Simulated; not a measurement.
## The substitutional impurity S_O in AlPO4 (P3_121) at charge 0

Aim: the structure, spin and electronic states of S_O in AlPO4 (P3_121) with charge 0. The model is a cell of 72 host atoms with 1 O taken out and 1 S put in.

Calculated with an electronic-structure code; plane-wave PAW DFT, PBEsol; relaxation and single points of a defect supercell.

## Step 1: The starting structure

The cell holds 72 atoms: 12 Al, 12 P, 47 O and 1 S. Its edges and angles: a = 9.958 Å, b = 9.958 Å, c = 11.022 Å, α = 90.0°, β = 90.0°, γ = 120.0°. It derives from AlPO4 (space group P3_121). Nearest the centre at fractional (0.293, 0.421, 0.450): S8 at 0.00 Å, P6 at 1.54 Å, Al19 at 1.75 Å, O10 at 2.48 Å, O13 at 2.50 Å, O18 at 2.53 Å, O31 at 2.81 Å, O16 at 2.85 Å.

The host's dielectric constants go in as inputs: (2.41, 2.41, 2.45) for the electrons alone, 4.71 with the ions, from a response run on this crystal (DFPT, PBEsol) at that run's own cell.

The cell's shortest repeat is 10.0 Å.

## Step 2: Relaxing the atoms, PBEsol

Each atom starts 0.05 Å or so off its site in a random direction. Forces are taken at one point at (¼, ¼, ¼).

Input file q0.relax/input.yaml:

```yaml
crystal:
  lattice:
    - [9.957685, 6.0e-08, 0.0]
    - [-4.97884255, 8.62360814, 0.0]
    - [0.0, 0.0, 11.02217119]
  atoms:
    - { symbol: Al, position: [0.23358586, 0.0, 0.33333333] }
    - { symbol: Al, position: [0.0, 0.23358586, 0.66666667] }
    - { symbol: Al, position: [0.26641414, 0.26641414, 0.0] }
    - { symbol: P, position: [0.23366027, 0.0, 0.83333333] }
    - { symbol: P, position: [0.0, 0.23366027, 0.16666667] }
    - { symbol: P, position: [0.26633973, 0.26633973, 0.5] }
    - { symbol: O, position: [0.12864731, 0.20722959, 0.11620082] }
    - { symbol: S, position: [0.29277041, 0.42141772, 0.44953416] }
    - { symbol: O, position: [0.07858228, 0.37135269, 0.78286749] }
    - { symbol: O, position: [0.42141772, 0.29277041, 0.55046584] }
    - { symbol: O, position: [0.37135269, 0.07858228, 0.21713251] }
    - { symbol: O, position: [0.20722959, 0.12864731, 0.88379918] }
    - { symbol: O, position: [0.20768201, 0.14553231, 0.3975139] }
    - { symbol: O, position: [0.35446769, 0.0621497, 0.73084723] }
    - { symbol: O, position: [0.4378503, 0.29231799, 0.06418056] }
    - { symbol: O, position: [0.0621497, 0.35446769, 0.26915277] }
    - { symbol: O, position: [0.29231799, 0.4378503, 0.93581944] }
    - { symbol: O, position: [0.14553231, 0.20768201, 0.6024861] }
    - { symbol: Al, position: [0.23358586, 0.5, 0.33333333] }
    - { symbol: Al, position: [0.0, 0.73358586, 0.66666667] }
    - { symbol: Al, position: [0.26641414, 0.76641414, 0.0] }
    - { symbol: P, position: [0.23366027, 0.5, 0.83333333] }
    - { symbol: P, position: [0.0, 0.73366027, 0.16666667] }
    - { symbol: P, position: [0.26633973, 0.76633973, 0.5] }
    - { symbol: O, position: [0.12864731, 0.70722959, 0.11620082] }
    - { symbol: O, position: [0.29277041, 0.92141772, 0.44953416] }
    - { symbol: O, position: [0.07858228, 0.87135269, 0.78286749] }
    - { symbol: O, position: [0.42141772, 0.79277041, 0.55046584] }
    - { symbol: O, position: [0.37135269, 0.57858228, 0.21713251] }
    - { symbol: O, position: [0.20722959, 0.62864731, 0.88379918] }
    - { symbol: O, position: [0.20768201, 0.64553231, 0.3975139] }
    - { symbol: O, position: [0.35446769, 0.5621497, 0.73084723] }
    - { symbol: O, position: [0.4378503, 0.79231799, 0.06418056] }
    - { symbol: O, position: [0.0621497, 0.85446769, 0.26915277] }
    - { symbol: O, position: [0.29231799, 0.9378503, 0.93581944] }
    - { symbol: O, position: [0.14553231, 0.70768201, 0.6024861] }
    - { symbol: Al, position: [0.73358586, 0.0, 0.33333333] }
    - { symbol: Al, position: [0.5, 0.23358586, 0.66666667] }
    - { symbol: Al, position: [0.76641414, 0.26641414, 0.0] }
    - { symbol: P, position: [0.73366027, 0.0, 0.83333333] }
    - { symbol: P, position: [0.5, 0.23366027, 0.16666667] }
    - { symbol: P, position: [0.76633973, 0.26633973, 0.5] }
    - { symbol: O, position: [0.62864731, 0.20722959, 0.11620082] }
    - { symbol: O, position: [0.79277041, 0.42141772, 0.44953416] }
    - { symbol: O, position: [0.57858228, 0.37135269, 0.78286749] }
    - { symbol: O, position: [0.92141772, 0.29277041, 0.55046584] }
    - { symbol: O, position: [0.87135269, 0.07858228, 0.21713251] }
    - { symbol: O, position: [0.70722959, 0.12864731, 0.88379918] }
    - { symbol: O, position: [0.70768201, 0.14553231, 0.3975139] }
    - { symbol: O, position: [0.85446769, 0.0621497, 0.73084723] }
    - { symbol: O, position: [0.9378503, 0.29231799, 0.06418056] }
    - { symbol: O, position: [0.5621497, 0.35446769, 0.26915277] }
    - { symbol: O, position: [0.79231799, 0.4378503, 0.93581944] }
    - { symbol: O, position: [0.64553231, 0.20768201, 0.6024861] }
    - { symbol: Al, position: [0.73358586, 0.5, 0.33333333] }
    - { symbol: Al, position: [0.5, 0.73358586, 0.66666667] }
    - { symbol: Al, position: [0.76641414, 0.76641414, 0.0] }
    - { symbol: P, position: [0.73366027, 0.5, 0.83333333] }
    - { symbol: P, position: [0.5, 0.73366027, 0.16666667] }
    - { symbol: P, position: [0.76633973, 0.76633973, 0.5] }
    - { symbol: O, position: [0.62864731, 0.70722959, 0.11620082] }
    - { symbol: O, position: [0.79277041, 0.92141772, 0.44953416] }
    - { symbol: O, position: [0.57858228, 0.87135269, 0.78286749] }
    - { symbol: O, position: [0.92141772, 0.79277041, 0.55046584] }
    - { symbol: O, position: [0.87135269, 0.57858228, 0.21713251] }
    - { symbol: O, position: [0.70722959, 0.62864731, 0.88379918] }
    - { symbol: O, position: [0.70768201, 0.64553231, 0.3975139] }
    - { symbol: O, position: [0.85446769, 0.5621497, 0.73084723] }
    - { symbol: O, position: [0.9378503, 0.79231799, 0.06418056] }
    - { symbol: O, position: [0.5621497, 0.85446769, 0.26915277] }
    - { symbol: O, position: [0.79231799, 0.9378503, 0.93581944] }
    - { symbol: O, position: [0.64553231, 0.70768201, 0.6024861] }
  host:
    repeats: [2, 2, 1]
    atoms:
      - { symbol: Al, position: [0.46717172, 0.0, 0.33333333] }
      - { symbol: Al, position: [0.0, 0.46717172, 0.66666667] }
      # ... 16 more atoms of the perfect host
basis:
  ecutwfc: 420
  xc_grid: 2
hamiltonian:
  xc: pbesol
kpoints:
  mp_grid: { grid: [1, 1, 1], shift: [0.25, 0.25, 0.25] }
scf:
  occupations: { method: fixed }
  max_iter: 60
output:
  forces: true
  charged_corrections:
    epsilon: [2.41, 2.41, 2.45]
    static_epsilon: 4.71
    defect_position: [0.29277, 0.421418, 0.449534]
relax:
  f_tol: 0.02
  max_steps: 80
  random_displacement: { amplitude: 0.05, seed: 3027 }
checkpoint:
  write: "../q0.relax.run"
  compress: false
  write_wavefunctions: true
  write_every: 100000
```

The run is started by

```console
$ dft run input.yaml --threads 4 --pin off --max-ram 7536MiB --backend cpu --events-out ev --progress --plain --runs-dir out
```

Numbers of over 12 decimals in the logs are rounded to 6 here.

What it wrote:

```text
[... repeated set-up lines and file paths are left out, and long positions are rounded to six places ...]
Engine: dft, aarch64-unknown-linux-gnu
Pseudopotentials: kind: paw
Pseudopotential: Al, paw, valence charge 3, recommended cutoff 420 eV (normal), Al.paw
Pseudopotential: P, paw, valence charge 5, recommended cutoff 420 eV (normal), P.paw
Pseudopotential: O, paw, valence charge 6, recommended cutoff 420 eV (normal), O.paw
Pseudopotential: S, paw, valence charge 6, recommended cutoff 420 eV (normal), S.paw
Functional definition: PBEsol
  exchange = pbesol_x
  correlation = pbesol_c
Crystal: 72 atoms, lattice volume = 946.487 Å³
Basis set: ecut = 420 eV, 18493 PW (Γ), exchange–correlation on 144×144×150 points (8 copies of the dense FFT grid, shifted against one another)
Bands: 264, of which v1, the nominal top of the filled ones, is band 192 counted from 1 (191 counted from 0)
Symmetry: 1 space group operations
k-points: 1
Non-local potential: Al, projectors of the file, l = 0: 2, l = 1: 2, l = 2: 1
Non-local potential: P, projectors of the file, l = 0: 2, l = 1: 2, l = 2: 2
Non-local potential: O, projectors of the file, l = 0: 2, l = 1: 2, l = 2: 1
Non-local potential: S, projectors of the file, l = 0: 2, l = 1: 2, l = 2: 2
PAW form: soft (Blöchl's): semilocal exchange-correlation on the pseudo side does not see the compensation charge
PAW frozen core: Al, regenerated for the run's functional, and the local potential with it (the file was generated under x = pbe(κ = 0.804, μ = 0.219515), c = pbe(β = 0.066725))
PAW frozen core: P, regenerated for the run's functional, and the local potential with it (the file was generated under x = pbe(κ = 0.804, μ = 0.219515), c = pbe(β = 0.066725))
PAW frozen core: O, regenerated for the run's functional, and the local potential with it (the file was generated under x = pbe(κ = 0.804, μ = 0.219515), c = pbe(β = 0.066725))
PAW frozen core: S, regenerated for the run's functional, and the local potential with it (the file was generated under x = pbe(κ = 0.804, μ = 0.219515), c = pbe(β = 0.066725))
PAW one-centre angular grid: Al, 110 points (default); XC on 64 Gauss nodes
PAW one-centre angular grid: P, 110 points (default); XC on 64 Gauss nodes
PAW one-centre angular grid: O, 110 points (default); XC on 64 Gauss nodes
PAW one-centre angular grid: S, 110 points (default); XC on 64 Gauss nodes
Initial density: superposition of atomic densities (neutral atoms: chi_scale 0, normalization atom), corrected by the library's trained network
Initial wavefunctions: pseudopotential atomic-orbital guess
Functional: x = pbesol(κ = 0.804, μ = 0.123457), c = pbesol(β = 0.046)
SCF iter   1: F=—  HF=-42478.619787 eV  |F-HF|=—  |Δ(HF+E_count)|=         —  Δρ=1.10e-2  dr2=1.01e0  ethr=1.77e-3  ⟨swp⟩=7.0  Hψ=966  notcnv=0  defer=69
preconditioner: auto → Resta (q_TF=auto, 2.347 Å⁻¹)  ε∞=3.0  [insulator: Δε(μ)=5.404 eV  Ē_g=16.597 eV  n_scr=212 (ndim 8)  ℏωp=23.7 eV  f_vac=0.124  ε∞_Penn≈3.0]
SCF iter   2: F=—  HF=-42478.317592 eV  |F-HF|=—  |Δ(HF+E_count)|=   3.02e-1  Δρ=1.92e-3  dr2=6.98e-2  ethr=2.63e-4  ⟨swp⟩=4.0  Hψ=431  notcnv=0  defer=69
SCF iter   3: F=—  HF=-42478.303545 eV  |F-HF|=—  |Δ(HF+E_count)|=   1.40e-2  Δρ=9.91e-4  dr2=1.94e-2  ethr=1.82e-5  ⟨swp⟩=6.0  Hψ=355  notcnv=0  defer=70
SCF iter   4: F=—  HF=-42478.299364 eV  |F-HF|=—  |Δ(HF+E_count)|=   4.18e-3  Δρ=3.47e-4  dr2=1.37e-3  ethr=5.04e-6  ⟨swp⟩=6.0  Hψ=496  notcnv=0  defer=70
SCF iter   5: F=—  HF=-42478.298247 eV  |F-HF|=—  |Δ(HF+E_count)|=   1.12e-3  Δρ=2.34e-4  dr2=4.17e-4  ethr=3.57e-7  ⟨swp⟩=4.0  Hψ=460  notcnv=0  defer=70
SCF iter   6: F=—  HF=-42478.298193 eV  |F-HF|=—  |Δ(HF+E_count)|=   5.39e-5  Δρ=5.36e-5  dr2=2.57e-5  ethr=1.09e-7  ⟨swp⟩=3.0  Hψ=388  notcnv=0  defer=70
SCF iter   7: F=-42478.298212 eV  HF=-42478.298212 eV  |F-HF|=2.75e-7  |Δ(HF+E_count)|=   1.88e-5  Δρ=1.92e-5  dr2=2.98e-6  ethr=2.60e-9  ⟨swp⟩=6.0  Hψ=845  notcnv=0
SCF 1 converged in 7 iterations: F = -42478.298212 eV  dr2 = 2.98e-6
  greatest PAW one-centre occupation: 0.922 electrons in one spin orbital (limit 2), on the S atom at site 7 (counted from 0), in its partial waves of l = 0
relax step   1: F+E_penalty+E_count = -42478.29821204 eV  Δ(F+E_penalty+E_count) = +0.000e0 eV  max|allowed force component| = 2.547e1 eV/Å  Δτ_max = 0.0000 Å  (7 SCF iters, dr2 threshold 1.00e-5 eV, accepted)
[... the SCF cycles and remarks between the steps are left out from here to the last step ...]
relax step   2: F+E_penalty+E_count = -42485.54992987 eV  Δ(F+E_penalty+E_count) = -7.252e0 eV  max|allowed force component| = 6.391e0 eV/Å  Δτ_max = 0.1948 Å  (7 SCF iters, dr2 threshold 1.00e-4 eV, accepted)
relax step   3: F+E_penalty+E_count = -42487.76881475 eV  Δ(F+E_penalty+E_count) = -2.219e0 eV  max|allowed force component| = 1.732e0 eV/Å  Δτ_max = 0.1948 Å  (6 SCF iters, dr2 threshold 1.00e-4 eV, accepted)
relax step   4: F+E_penalty+E_count = -42488.44689732 eV  Δ(F+E_penalty+E_count) = -6.781e-1 eV  max|allowed force component| = 5.349e-1 eV/Å  Δτ_max = 0.2000 Å  (6 SCF iters, dr2 threshold 1.00e-4 eV, accepted)
relax step   5: F+E_penalty+E_count = -42488.56504997 eV  Δ(F+E_penalty+E_count) = -1.182e-1 eV  max|allowed force component| = 1.078e0 eV/Å  Δτ_max = 0.2000 Å  (7 SCF iters, dr2 threshold 2.10e-5 eV, accepted)
relax step   6: F+E_penalty+E_count = -42488.58883136 eV  Δ(F+E_penalty+E_count) = -2.378e-2 eV  max|allowed force component| = 4.681e-1 eV/Å  Δτ_max = 0.0395 Å  (5 SCF iters, dr2 threshold 1.00e-4 eV, accepted)
relax step   7: F+E_penalty+E_count = -42488.59790276 eV  Δ(F+E_penalty+E_count) = -9.071e-3 eV  max|allowed force component| = 3.921e-2 eV/Å  Δτ_max = 0.0256 Å  (4 SCF iters, dr2 threshold 4.14e-5 eV, accepted)
relax step   8: F+E_penalty+E_count = -42488.59790778 eV  Δ(F+E_penalty+E_count) = -5.028e-6 eV  max|allowed force component| = 4.017e-2 eV/Å  Δτ_max = 0.0000 Å  (4 SCF iters, accepted)
SCF iter   1: F=—  HF=-42488.600845 eV  |F-HF|=—  |Δ(HF+E_count)|=         —  Δρ=8.91e-4  dr2=4.17e-3  ethr=1.49e-5  ⟨swp⟩=6.0  Hψ=528  notcnv=0  defer=70
SCF iter   2: F=—  HF=-42488.599934 eV  |F-HF|=—  |Δ(HF+E_count)|=   9.12e-4  Δρ=4.79e-4  dr2=1.21e-3  ethr=1.09e-6  ⟨swp⟩=2.0  Hψ=274  notcnv=0  defer=70
SCF iter   3: F=—  HF=-42488.599648 eV  |F-HF|=—  |Δ(HF+E_count)|=   2.86e-4  Δρ=1.14e-4  dr2=8.83e-5  ethr=3.16e-7  ⟨swp⟩=3.0  Hψ=343  notcnv=0  defer=70
SCF iter   4: F=—  HF=-42488.598283 eV  |F-HF|=—  |Δ(HF+E_count)|=   1.36e-3  Δρ=3.42e-5  dr2=7.71e-6  ethr=2.30e-8  ⟨swp⟩=3.0  Hψ=383  notcnv=0  defer=69
SCF iter   5: F=—  HF=-42488.598285 eV  |F-HF|=—  |Δ(HF+E_count)|=   2.13e-6  Δρ=8.52e-6  dr2=7.64e-7  ethr=2.01e-9  ⟨swp⟩=4.0  Hψ=516  notcnv=0  defer=69
SCF iter   6: F=—  HF=-42488.598286 eV  |F-HF|=—  |Δ(HF+E_count)|=   4.30e-7  Δρ=3.76e-6  dr2=1.27e-7  ethr=2.60e-11  ⟨swp⟩=6.0  Hψ=859  notcnv=0
SCF iter   7: F=-42488.598286 eV  HF=-42488.598286 eV  |F-HF|=2.15e-9  |Δ(HF+E_count)|=   7.39e-8  Δρ=1.97e-6  dr2=3.04e-8  ethr=2.60e-11  ⟨swp⟩=5.0  Hψ=787  notcnv=0
SCF 9 converged in 7 iterations: F = -42488.598286 eV  dr2 = 3.04e-8
relax step   9: F+E_penalty+E_count = -42488.59828586 eV  Δ(F+E_penalty+E_count) = -3.781e-4 eV  max|allowed force component| = 1.702e-2 eV/Å  Δτ_max = 0.0165 Å  (7 SCF iters, accepted)
NSCF: frozen V_eff on 1 k-points
the band table was solved once a step of the walk had ended and its energy, with any forces and stress, was formed, with the checks that follow a solve (1432 applications of the Hamiltonian). They found nothing against the state; [...]
SCF converged after 7 iterations
Free energy (F): -42488.598286 eV
Harris-Foulkes:  -42488.598286 eV  (|F-HF|=2.15e-9)
Internal energy: -42488.598286 eV  (E = F + TS)
E sigma→0 (E₀):  -42488.598286 eV
Fermi energy:    3.314353 eV
--- Per-component energies (eV) ---
  E_band       = -1805.244878
  E_kinetic    = 9705.879168
  E_local      = -24473.061683  (includes V_loc(G=0)·N_el)
  E_nonlocal   = 2792.537554
  E_hartree    = 8818.954303
  E_xc         = -4757.731664
  E_vxc        = -5600.106368  (∫ρ·V_xc dr)
  E_paw        = -19893.222815  (= ΣΔE_a)
  E_vpaw       = -1868.528223  (= ΣTr[D̂ρ^β])
  E_aug_tail   = 0.118816  (compensation charges beyond the density's cutoff)
  E_ewald      = -14684.575266
  E_core_change = 2.503302  (= ΣΔE_core)
  E_smearing   = -0.000000  (= −TS)
  E_closure    = -0.000000  (closes the sum)
  Σ components = -42488.598286   (vs F -42488.598286, Δ=0.00e0)
--- Forces (eV/Å), atoms counted from 1 ---
  atom   1  Al    -0.00030419    -0.00317376    -0.00225927
  atom   2  Al    -0.00452959    -0.00445731     0.00633644
  [... 3 atoms left out ...]
  atom   6  P      0.00884146    -0.01064443     0.00221067
  [... 1 atom left out ...]
  atom   8  S      0.00033832     0.01701767     0.00614233
  [... 1 atom left out ...]
  atom  10  O     -0.00719473     0.00151369    -0.00557113
  [... 2 atoms left out ...]
  atom  13  O     -0.00210995     0.00101848    -0.00073589
  [... 2 atoms left out ...]
  atom  16  O      0.00131668     0.00129643     0.00259798
  [... 1 atom left out ...]
  atom  18  O      0.00294449    -0.00024364    -0.00620871
  atom  19  Al    -0.00426359    -0.00190479    -0.00077196
  [... 9 atoms left out ...]
  atom  29  O      0.00116667    -0.00011541     0.00170444
  [... 1 atom left out ...]
  atom  31  O     -0.00453977    -0.00220827    -0.00272935
  atom  32  O     -0.00130306     0.00136634    -0.00266450
  [... 40 atoms left out ...]
  max |Σ_I F_I| component: 2.30e-5 eV/Å
--- Band table (eV) ---
  k-point 0: bands = ["-17.9624", "-17.9142", "-17.8920", "-17.8653", [... 256 left out ...] "13.4806", "13.5400", "13.6222", "13.6404"]
--- Relaxed structure (9 steps of the walk, 9 accepted, 0 SCFs on fresh bases) ---
  F+E_penalty+E_count = -42488.59828586 eV   max|allowed force component| = 1.702e-2 eV/Å
  atoms:
    - { symbol: Al, position: [0.227657, -0.001090, 0.330565] }
    - { symbol: Al, position: [0.005005, 0.235219, 0.665734] }
    [... 3 atoms left out ...]
    - { symbol: P, position: [0.267937, 0.248794, 0.505452] }
    [... 1 atom left out ...]
    - { symbol: S, position: [0.359894, 0.474360, 0.463516] }
    [... 1 atom left out ...]
    - { symbol: O, position: [0.409533, 0.241722, 0.551475] }
    [... 2 atoms left out ...]
    - { symbol: O, position: [0.196795, 0.142691, 0.394441] }
    [... 2 atoms left out ...]
    - { symbol: O, position: [0.056254, 0.349270, 0.269115] }
    [... 1 atom left out ...]
    - { symbol: O, position: [0.145179, 0.196559, 0.606335] }
    - { symbol: Al, position: [0.223929, 0.510865, 0.321000] }
    [... 9 atoms left out ...]
    - { symbol: O, position: [0.352337, 0.586511, 0.198249] }
    [... 1 atom left out ...]
    - { symbol: O, position: [0.197709, 0.653974, 0.390583] }
    - { symbol: O, position: [0.361845, 0.571642, 0.736307] }
    [... 40 atoms left out ...]
```

The job ended after 92 s (4 threads of Arm Neoverse V1, shared host; peak memory 1.7 GiB; 5.8 min of CPU time).

The steps of the relaxation:

| step | energy less that of the first step (eV) | largest force component (eV/Å) |
| --- | --- | --- |
| 1 | 0.0000 | 25.4736 |
| 2 | -7.2517 | 6.3910 |
| 3 | -9.4706 | 1.7317 |
| 4 | -10.1487 | 0.5349 |
| 5 | -10.2668 | 1.0775 |
| 6 | -10.2906 | 0.4681 |
| 7 | -10.2997 | 0.0392 |
| 8 | -10.2997 | 0.0402 |
| 9 | -10.3001 | 0.0170 |

The atoms that moved most (Å, from the sites as typed, ahead of the random displacement, the mean shift of all atoms taken out):

| atom | dx | dy | dz | length |
| --- | --- | --- | --- | --- |
| S8 | 0.410 | 0.456 | 0.160 | 0.634 |
| O10 | 0.141 | -0.440 | 0.017 | 0.463 |
| O29 | -0.224 | 0.068 | -0.202 | 0.309 |
| O14 | 0.158 | -0.111 | 0.170 | 0.257 |
| O35 | -0.166 | -0.005 | 0.174 | 0.241 |
| Al38 | 0.148 | -0.161 | 0.077 | 0.232 |
| Al19 | -0.145 | 0.094 | -0.130 | 0.216 |
| P6 | 0.108 | -0.151 | 0.066 | 0.197 |

The largest force component ends at 0.0170 eV/Å, within the tolerance of 0.02 eV/Å. The energy fell by 10.30 eV, counted from the randomly displaced start.

Neighbours of S8 at the end:

| atom | distance (Å) |
| --- | --- |
| P6 | 2.010 |
| Al19 | 2.219 |
| O10 | 2.774 |
| O13 | 2.960 |
| O18 | 2.964 |
| O31 | 3.056 |
| O28 | 3.074 |
| O72 | 3.119 |
| Al56 | 3.138 |
| O29 | 3.144 |
| O32 | 3.156 |
| O67 | 3.157 |

(Part 1 of 2 ends here.)

[Logs are printed without paths, hosts, clocks, repeated set-up lines and the standing remarks that a program may print on its own settings, such as how far it seeks lower states.]

[Hosts, paths, dates, database ids (printed as entryN), source tags and the programs' standing remarks are cut or masked in the printed files.]

[A defect's name tells the site on which it was built; relaxed atoms can leave that site.]

[For some hosts the program warned that the k-mesh of the response run may be too coarse for force constants and the static dielectric constant; such warnings are not shown here.]
